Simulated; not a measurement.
**EuAsPt: easy axis and its convergence**

Spin–orbit coupling ties the moments of EuAsPt to the lattice. Along which direction, and how strongly?

Program: an electronic-structure code. Level of theory: LDA with U = 6 eV on Eu f; plane-wave spin-polarised DFT, collinear, default PAW files, self-consistent single point. Results are calculated unless marked as measured.

### Step 1. Starting point

Symmetry: I4_1md, No. 109, tetragonal system. The conventional cell has a = 4.232 Å, b = 4.232 Å, c = 14.946 Å, α = 90.00°, β = 90.00°, γ = 90.00°. Eu has 6 As at 3.23 to 3.28 Å and 6 Pt at 3.24 to 3.27 Å nearest. As has 3 Pt at 2.46 to 2.47 Å and 6 Eu at 3.23 to 3.28 Å nearest. Nearest to Pt lie 3 As at 2.46 to 2.47 Å and 6 Eu at 3.24 to 3.27 Å. Farther neighbours are not listed.

### Step 2. Self-consistent state

The anisotropy is taken about the ferromagnetic state from the start «ferro ++», the lowest with moments of 2 typed orders that finished (2 did not); other orders were not tried. Wavevectors q are in fractions of the reciprocal vectors of the smallest cell of the crystal, not of the conventional one.

Input file input.yaml:

```yaml
crystal:
  lattice:
    - [-2.1158131556, 2.1158131556, 7.4732050028]
    - [2.1158131556, -2.1158131556, 7.4732050028]
    - [2.1158131556, 2.1158131556, -7.4732050028]
  atoms:
    - { symbol: Eu, position: [0.74953758, 0.74953758, 0.0], spin: 7.0 }
    - { symbol: Eu, position: [0.49953758, 0.99953758, 0.5], spin: 7.0 }
    - { symbol: As, position: [0.33150603, 0.33150603, 0.0] }
    - { symbol: As, position: [0.08150603, 0.58150603, 0.5] }
    - { symbol: Pt, position: [0.91603045, 0.41603045, 0.5] }
    - { symbol: Pt, position: [0.16603045, 0.16603045, 0.0] }
magnetization:
  spin_polarized: true
kpoints:
  mp_grid: { grid: [12, 12, 12] }
hamiltonian:
  xc: lda
  hubbard: { sites: [{ species: Eu, l: f, u_eff: 6.0 }] }
scf:
  occupations: { method: fermi_dirac, width: 0.1 }
  lower_state_search: "off"
checkpoint:
  write: ground.run
  compress: false
  write_wavefunctions: false
  write_every: 100000
```

Started as:

```bash
$ dft run input.yaml --threads 4 --pin off --max-ram 8192MiB --backend cpu --events-out ev --progress --plain --runs-dir out
```

Numbers of over 12 decimals in the logs are rounded to 6 here.

Output:

```text
basis.fft_grid_basis auto: the FFT boxes are laid along the combinations [[1, 0, 1], [0, 1, 1], [0, 0, 1]] of the cell's own vectors, 4.232, 4.232 and 8.050 Å long. The dense box has 30×30×54 points. Along the cell's own vectors, as sized, it would have 54×54×54, 3.24 times as many. Of the 8 symmetry operations that the crystal satisfies within crystal.symmetry.tolerance (time reversal apart; of a slab, those that ke [...]
Eu: projections on atomic orbitals take those of the free atom [Kr 4d10] 4f7 5s2 5p6 5d0 6s2, of charge +0.00 (hamiltonian.pseudopotentials.projection_atoms); the dataset's partial waves leave at most 1.0e-3 of an orbital's norm unspanned inside its sphere
As: projections on atomic orbitals take those of the free atom [Ar] 3d10 4s2 4p3, of charge +0.00 (hamiltonian.pseudopotentials.projection_atoms); the dataset's partial waves leave at most 1.7e-6 of an orbital's norm unspanned inside its sphere
Pt: projections on atomic orbitals take those of the free atom [Kr 4d10 4f14] 5s2 5p6 5d9 6s1, of charge +0.00 (hamiltonian.pseudopotentials.projection_atoms); the dataset's partial waves leave at most 9.1e-5 of an orbital's norm unspanned inside its sphere
Engine: dft, aarch64-unknown-linux-gnu
Pseudopotentials: kind: paw
Pseudopotential: Eu, paw, valence charge 17, recommended cutoff 420 eV (normal), Eu.paw
Pseudopotential: As, paw, valence charge 15, recommended cutoff 420 eV (normal), As.paw
Pseudopotential: Pt, paw, valence charge 18, recommended cutoff 420 eV (normal), Pt.paw
Functional definition: SPW92
  exchange = slater_x
  correlation = pw_c
Crystal: 6 atoms, lattice volume = 133.820 Å³
Basis set: ecut = 420 eV, 2585 PW (Γ), FFT grids on a1+a3, a2+a3, a3
Bands: 69, of which v1, the nominal top of the filled ones, is band 50 counted from 1 (49 counted from 0)
Symmetry: 8 space group operations
Space group: I41md (ITA 109), of the structure as read, at distance tolerance 5.1e-5 Å
Magnetic group: BNS 109.239 (UNI 899), of the structure as read, at distance tolerance 5.1e-5 Å
k-points: 163 of 1728 (time reversal used)
Non-local potential: Eu, projectors of the file, l = 0: 3, l = 1: 2, l = 2: 2, l = 3: 3
Non-local potential: As, projectors of the file, l = 0: 2, l = 1: 2, l = 2: 3, l = 3: 1
Non-local potential: Pt, projectors of the file, l = 0: 3, l = 1: 2, l = 2: 2, l = 3: 1
PAW form: soft (Blöchl's): semilocal exchange-correlation on the pseudo side does not see the compensation charge
PAW frozen core: Eu, regenerated for the run's functional, and the local potential with it (the file was generated under x = pbe(κ = 0.804, μ = 0.219515), c = pbe(β = 0.066725))
PAW frozen core: As, regenerated for the run's functional, and the local potential with it (the file was generated under x = pbe(κ = 0.804, μ = 0.219515), c = pbe(β = 0.066725))
PAW frozen core: Pt, regenerated for the run's functional, and the local potential with it (the file was generated under x = pbe(κ = 0.804, μ = 0.219515), c = pbe(β = 0.066725))
PAW one-centre angular grid: Eu, 590 points (default); XC on 64 Gauss nodes
PAW one-centre angular grid: As, 590 points (default); XC on 64 Gauss nodes
PAW one-centre angular grid: Pt, 590 points (default); XC on 64 Gauss nodes
Initial density: superposition of atomic densities (chi_scale 0.1, normalization cell)
Starting moments: Σ|m| = 14 μB on 2 of 6 sites
Initial wavefunctions: pseudopotential atomic-orbital guess
Functional: x = slater, c = lda
SCF iter   1: F=—  HF=-51172.939417 eV  |F-HF|=—  |Δ(HF+E_count)|=         —  Δρ=2.55e-1 (↑2.55e-1 ↓1.91e-1)  dr2=1.51e1  dr2_m=5.93e1  M=14.710 μB ∫|m|=15.006 μB  β_m=1.00  ethr=3.10e-3  ⟨swp⟩=5.9  Hψ=75076  notcnv=0  defer=47
preconditioner: auto → Kerker (q_TF=auto, 2.599 Å⁻¹)  [metal: Δε(μ)=0.002 eV  Ē_g=10.878 eV  σ=0.100 eV  W_gap=0.01  n_scr=42 (ndim 8)  ℏωp=24.9 eV  f_vac=0.000  D(μ)=3.48/eV (n_scr^D=24)]
spin=Collinear: Kerker preconditioning applied to the charge; magnetization (m = ρ↑ − ρ↓) channel mixes plain (no charge-response kernel on spin).
SCF iter   2: F=—  HF=-51157.683845 eV  |F-HF|=—  |Δ(HF+E_count)|=    1.53e1  Δρ=4.69e-2 (↑4.69e-2 ↓2.14e-2)  dr2=2.62e0  dr2_m=1.08e0  M=14.202 μB ∫|m|=14.533 μB  β_m=1.00  ethr=3.10e-3  ⟨swp⟩=3.2  Hψ=53481  notcnv=0  defer=2076
SCF iter   3: F=—  HF=-51164.001697 eV  |F-HF|=—  |Δ(HF+E_count)|=    6.32e0  Δρ=1.26e-2 (↑1.26e-2 ↓6.69e-3)  dr2=3.87e-1  dr2_m=2.62e-2  M=14.058 μB ∫|m|=14.342 μB  β_m=1.00  ethr=2.62e-3  ⟨swp⟩=3.8  Hψ=51938  notcnv=0  defer=2215
SCF iter   4: F=—  HF=-51168.790682 eV  |F-HF|=—  |Δ(HF+E_count)|=    4.79e0  Δρ=5.73e-3 (↑5.73e-3 ↓4.63e-3)  dr2=1.30e-1  dr2_m=1.30e-2  M=13.995 μB ∫|m|=14.262 μB  β_m=0.30  ethr=3.87e-4  ⟨swp⟩=3.5  Hψ=44501  notcnv=0  defer=2243
SCF iter   5: F=—  HF=-51172.320140 eV  |F-HF|=—  |Δ(HF+E_count)|=    3.53e0  Δρ=4.13e-3 (↑3.28e-3 ↓4.13e-3)  dr2=1.52e-2  dr2_m=1.39e-2  M=13.996 μB ∫|m|=14.257 μB  β_m=0.30  ethr=1.30e-4  ⟨swp⟩=2.4  Hψ=41720  notcnv=0  defer=2279
Mixer restart at iter 5: flushing history
spin-set hold released at iteration 5 (site moments contracting): the magnetisation degrees of freedom join the quasi-Newton model from the next iteration; the mixer history was flushed
SCF iter   6: F=—  HF=-51173.447119 eV  |F-HF|=—  |Δ(HF+E_count)|=    1.13e0  Δρ=4.02e-3 (↑3.95e-3 ↓4.02e-3)  dr2=8.12e-3  dr2_m=1.77e-2  M=13.986 μB ∫|m|=14.244 μB  β_m=0.62  ethr=1.52e-5  ⟨swp⟩=2.5  Hψ=44581  notcnv=0  defer=2276
SCF iter   7: F=—  HF=-51174.438416 eV  |F-HF|=—  |Δ(HF+E_count)|=   9.91e-1  Δρ=1.32e-3 (↑1.13e-3 ↓1.32e-3)  dr2=1.41e-3  dr2_m=1.67e-3  M=13.980 μB ∫|m|=14.230 μB  β_m=0.68  ethr=8.12e-6  ⟨swp⟩=3.1  Hψ=46250  notcnv=0  defer=2274
SCF iter   8: F=—  HF=-51174.441860 eV  |F-HF|=—  |Δ(HF+E_count)|=   3.44e-3  Δρ=1.61e-3 (↑1.61e-3 ↓3.76e-4)  dr2=2.20e-3  dr2_m=1.08e-3  M=13.970 μB ∫|m|=14.223 μB  β_m=0.67  ethr=1.41e-6  ⟨swp⟩=2.1  Hψ=36793  notcnv=0  defer=2258
SCF iter   9: F=—  HF=-51174.441304 eV  |F-HF|=—  |Δ(HF+E_count)|=   5.55e-4  Δρ=1.92e-4 (↑1.92e-4 ↓1.81e-4)  dr2=1.77e-4  dr2_m=2.23e-5  M=13.977 μB ∫|m|=14.228 μB  β_m=0.76  ethr=1.41e-6  ⟨swp⟩=2.0  Hψ=34949  notcnv=0  defer=2255
SCF iter  10: F=—  HF=-51174.441281 eV  |F-HF|=—  |Δ(HF+E_count)|=   2.36e-5  Δρ=7.59e-5 (↑7.15e-5 ↓7.59e-5)  dr2=5.93e-5  dr2_m=4.17e-7  M=13.978 μB ∫|m|=14.229 μB  β_m=0.88  ethr=1.77e-7  ⟨swp⟩=2.3  Hψ=32454  notcnv=0  defer=2255
SCF iter  11: F=—  HF=-51174.441263 eV  |F-HF|=—  |Δ(HF+E_count)|=   1.74e-5  Δρ=2.71e-5 (↑2.71e-5 ↓2.60e-5)  dr2=6.57e-6  dr2_m=1.08e-7  M=13.978 μB ∫|m|=14.229 μB  β_m=0.73  ethr=5.93e-8  ⟨swp⟩=2.0  Hψ=34939  notcnv=0  defer=2255
SCF iter  12: F=—  HF=-51174.441257 eV  |F-HF|=—  |Δ(HF+E_count)|=   6.94e-6  Δρ=1.64e-5 (↑1.64e-5 ↓9.08e-6)  dr2=4.51e-7  dr2_m=1.11e-7  M=13.978 μB ∫|m|=14.229 μB  β_m=0.83  ethr=6.57e-9  ⟨swp⟩=2.1  Hψ=34589  notcnv=0  defer=2255
SCF iter  13: F=—  HF=-51174.441257 eV  |F-HF|=—  |Δ(HF+E_count)|=   3.86e-7  Δρ=4.58e-6 (↑4.58e-6 ↓4.55e-6)  dr2=1.14e-7  dr2_m=3.75e-9  M=13.978 μB ∫|m|=14.229 μB  β_m=0.91  ethr=1.00e-10  ⟨swp⟩=12.9  Hψ=103280  notcnv=0
SCF iter  14: F=-51174.441257 eV  HF=-51174.441257 eV  |F-HF|=2.19e-8  |Δ(HF+E_count)|=   1.18e-9  Δρ=1.99e-6 (↑1.91e-6 ↓1.99e-6)  dr2=3.15e-8  dr2_m=8.81e-11  M=13.978 μB ∫|m|=14.229 μB  ethr=1.00e-10  ⟨swp⟩=3.0  Hψ=48482  notcnv=0
SCF 1 converged in 14 iterations: F = -51174.441257 eV  dr2 = 3.15e-8
[...]
SCF converged after 14 iterations
Magnetization: 13.9778 μB (56.9889 up, 43.0111 down)
Absolute magnetization: 14.2264 μB (∫|ρ↑−ρ↓|, with the PAW one-centre terms)
Spin contamination: 0.1435 ħ² per cell (⟨S²⟩ above its minimum at these occupations)
Per-site moments (μB) at R_I (Å): [(6.886556, 1.333740), (6.886556, 1.333740), (-0.024255, 1.016516), (-0.024255, 1.016516), (-0.031014, 1.016516), (-0.031014, 1.016516)]
Free energy (F): -51174.441257 eV
Harris-Foulkes:  -51174.441257 eV  (|F-HF|=2.19e-8)
Internal energy: -51174.357814 eV  (E = F + TS)
E sigma→0 (E₀):  -51174.399535 eV
Entropy (-TS):   -0.083443 eV (-13.907 meV/atom)
Fermi energy:    13.829728 eV
--- Per-component energies (eV) ---
  E_band       = -877.275126
  E_kinetic    = 2193.958372
  E_local      = -11031.907810  (includes V_loc(G=0)·N_el)
  E_nonlocal   = 55.864781
  E_hartree    = 4862.168460
  E_xc         = -1031.674468
  E_vxc        = -1171.865397  (∫ρ·V_xc dr)
  E_hubbard    = 0.378731  (on-site DFT+U / exact-exchange correction)
  E_vhub       = -41.039445  (the Hubbard potential's part of the band-sum identity)
  E_paw        = -34250.686428  (= ΣΔE_a)
  E_vpaw       = -606.637795  (= ΣTr[D̂ρ^β])
  E_aug_tail   = 0.000342  (compensation charges beyond the density's cutoff)
  E_ewald      = -11979.807769
  E_core_change = 7.347976  (= ΣΔE_core)
  E_smearing   = -0.083443  (= −TS)
  E_closure    = -0.000000  (closes the sum)
  Σ components = -51174.441257   (vs F -51174.441257, Δ=0.00e0)
Occupation matrices written to <dir>
```

Elapsed: 1.9 min, on 4 threads of Arm Neoverse V2, shared host; peak memory 2.4 GiB.

In the SCF lines HF is the Harris–Foulkes energy and dr2 the Hartree energy of the density residual, in eV; the loop may stop once dr2 is under the threshold and the program's other checks hold. Hψ counts applications of the Hamiltonian.

Site moment by atom:

| atom | site moment (μB) |
| --- | --- |
| Eu1 | 6.89 |
| Eu2 | 6.89 |
| As3 | -0.02 |
| As4 | -0.02 |
| Pt5 | -0.03 |
| Pt6 | -0.03 |

### Step 3. Anisotropy on a 12×12×12 mesh

Without spin–orbit coupling the computed energy does not depend on the moments' direction. This run adds it in second variation and turns the moments along several directions.

input.yaml, the sections that differ from step 2:

```yaml
crystal:
  lattice:
    - [-2.1158131556, 2.1158131556, 7.4732050028]
    - [2.1158131556, -2.1158131556, 7.4732050028]
    - [2.1158131556, 2.1158131556, -7.4732050028]
  atoms:
    - { symbol: Eu, position: [0.74953758, 0.74953758, 0.0], spin: 6.9 }
    - { symbol: Eu, position: [0.49953758, 0.99953758, 0.5], spin: 6.9 }
    - { symbol: As, position: [0.33150603, 0.33150603, 0.0] }
    - { symbol: As, position: [0.08150603, 0.58150603, 0.5] }
    - { symbol: Pt, position: [0.91603045, 0.41603045, 0.5] }
    - { symbol: Pt, position: [0.16603045, 0.16603045, 0.0] }
output:
  eigenstates:
    nscf_kmesh: { grid: [12, 12, 12] }
    top_band: c150
    magnetocrystalline_anisotropy: {}
checkpoint:
  read: ground.run
# magnetization, kpoints, hamiltonian, scf: as in step 2
```

Output:

```text
Warning: checkpoint.read: spin seed differs: saved …, current …; the loaded state replaces the seed-built initial guess (but the starting_ns of a DFT+U solve that opens without the state's occupation matrices), so the run may converge into the producing seed's basin, or, where the symmetry group that follows from this deck's starting moments and starting_ns does not hold the saved magnetisation, lose that magnetisation at its first build. Where atoms have moved since the state was saved, this difference can also decide whether moments are moved with them. A self-consistent run of this deck without the state starts from its starting moments and, under a DFT+U term, its starting_ns
[...]
Crystal: 6 atoms, lattice volume = 133.820 Å³
Basis set: ecut = 420 eV, 2585 PW (Γ), FFT grids on a1+a3, a2+a3, a3
Bands: 69, of which v1, the nominal top of the filled ones, is band 50 counted from 1 (49 counted from 0)
Symmetry: 8 space group operations
[...]
k-points: 163 of 1728 (time reversal used)
[...]
Stability of the state it starts from, as read at its close in the collinear treatment: not read negative (Ritz values of 1 − χ₀K, real part plus size of imaginary part, from 0.90 to 0.92, by its mixing steps under the symmetry group of the SCF that read it); its run was given moments
Starting moments: Σ|m| = 13.8 μB on 2 of 6 sites; this step starts from the density that it was given
[...]
iter 1 solved again at ethr=1.17e-7 eV; its pass at ethr=3.10e-3 eV (dr2=1.17e-4 eV) is discarded
SCF iter   1: F=—  HF=-51174.441267 eV  |F-HF|=—  |Δ(HF+E_count)|=         —  Δρ=2.35e-6 (↑2.35e-6 ↓2.13e-6)  dr2=3.95e-8  dr2_m=3.78e-10  M=13.978 μB ∫|m|=14.229 μB  β_m=0.30  ethr=1.17e-7  ⟨swp⟩=3.9  Hψ=156478  notcnv=0
eigensolver tolerance schedule: the retry pair's looser diagonalisation over-reported the residual by 2960.48 of it (diagonalisation noise at 0.13 of the residual, at the tolerance the schedule requests for it); recorded, not acted on — ethr = c·dr2/N_el stays at c = 1.0e-1
[...]
SCF iter   2: F=—  HF=-51174.441257 eV  |F-HF|=—  |Δ(HF+E_count)|=   1.04e-5  Δρ=1.18e-6 (↑1.11e-6 ↓1.18e-6)  dr2=1.14e-8  dr2_m=1.83e-10  M=13.978 μB ∫|m|=14.229 μB  β_m=0.42  ethr=3.95e-11  ⟨swp⟩=8.2  Hψ=90458  notcnv=0
SCF iter   3: F=-51174.441257 eV  HF=-51174.441257 eV  |F-HF|=1.62e-9  |Δ(HF+E_count)|=   1.11e-9  Δρ=8.49e-7 (↑8.49e-7 ↓7.03e-7)  dr2=4.54e-9  dr2_m=1.77e-10  M=13.978 μB ∫|m|=14.229 μB  ethr=1.14e-11  ⟨swp⟩=1.3  Hψ=50750  notcnv=0
SCF 1 converged in 3 iterations: F = -51174.441257 eV  dr2 = 4.54e-9
[...]
NSCF: frozen V_eff on 163 k-points
Magnetocrystalline anisotropy: 0 of 163 k-points coupled
Magnetocrystalline anisotropy: 27 of 163 k-points coupled
[...]
Magnetocrystalline anisotropy: 163 of 163 k-points coupled
WARN: output.eigenstates.magnetocrystalline_anisotropy: its error can be most of it. The directions' energies differ by 4.79e-4 eV, and taking the induced magnetisation to first order in the spin–orbit coupling leaves an estimated error of 2.96e-4 eV. Compare self-consistent runs with magnetization.spin_orbit
SCF converged after 3 iterations
Magnetization: 13.9778 μB (56.9889 up, 43.0111 down)
Absolute magnetization: 14.2264 μB (∫|ρ↑−ρ↓|, with the PAW one-centre terms)
[...]
Per-site moments (μB) at R_I (Å): [(6.886561, 1.333740), (6.886561, 1.333740), (-0.024255, 1.016516), (-0.024255, 1.016516), (-0.031014, 1.016516), (-0.031014, 1.016516)]
Free energy (F): -51174.441257 eV
[...]
Internal energy: -51174.357814 eV  (E = F + TS)
E sigma→0 (E₀):  -51174.399536 eV
Entropy (-TS):   -0.083443 eV (-13.907 meV/atom)
Fermi energy:    13.829704 eV
[...]
--- Band table (eV; the first three rows and the last of 326) ---
  k-point 0 ↑: bands = [... 46 lower, 12.3010, 12.3099, 12.3503, 12.3700, 12.4215, 12.4215, 12.5047, 13.3132, ... 15 higher]
  k-point 1 ↑: bands = [... 46 lower, 12.2945, 12.3077, 12.3380, 12.3670, 12.4143, 12.4270, 12.4882, 13.0819, ... 15 higher]
  k-point 2 ↑: bands = [... 46 lower, 12.2781, 12.3105, 12.3210, 12.3613, 12.3713, 12.4262, 12.4401, 12.7710, ... 15 higher]
  k-point 162 ↓: bands = [... 46 lower, 17.0359, 17.0359, 18.5523, 18.5523, 19.2359, 19.2359, 19.4758, 19.4758, ... 15 higher]
Occupation matrices written to <dir>
```

Wall time 9 min (4 threads); peak memory 4.9 GiB; 36 min of CPU time.

Read from the output:

```
free energy                     : -51174.4413 eV
magnetization                   : 13.98 μB
symmetry operations             : 8
final state                     : ferromagnetic
electrons in the Hubbard shells : 6.966, 6.966 electrons
kernel scale                    : 1.004
Goldstone residual              : 0.007024
uniaxial constants K1, K2       : 0.4206, 0.05117 meV
K1, K2 by tetrahedra            : 0.4924, 0.04852 meV
```

[end of part 1 of 2]

[Logs and program files are shortened in this print: banners, set-up blocks, solver, clock and traceback lines can be left out without a mark of their own.]

[Logs are printed without paths, hosts, clocks, repeated set-up lines and the standing remarks that a program may print on its own settings, such as how far it seeks lower states.]

[Hosts, paths, dates, database ids (printed as entryN), source tags and the programs' standing remarks are cut or masked in the printed files.]

[Where a cell is said to come from a database of computed structures, the database is the Materials Project.]
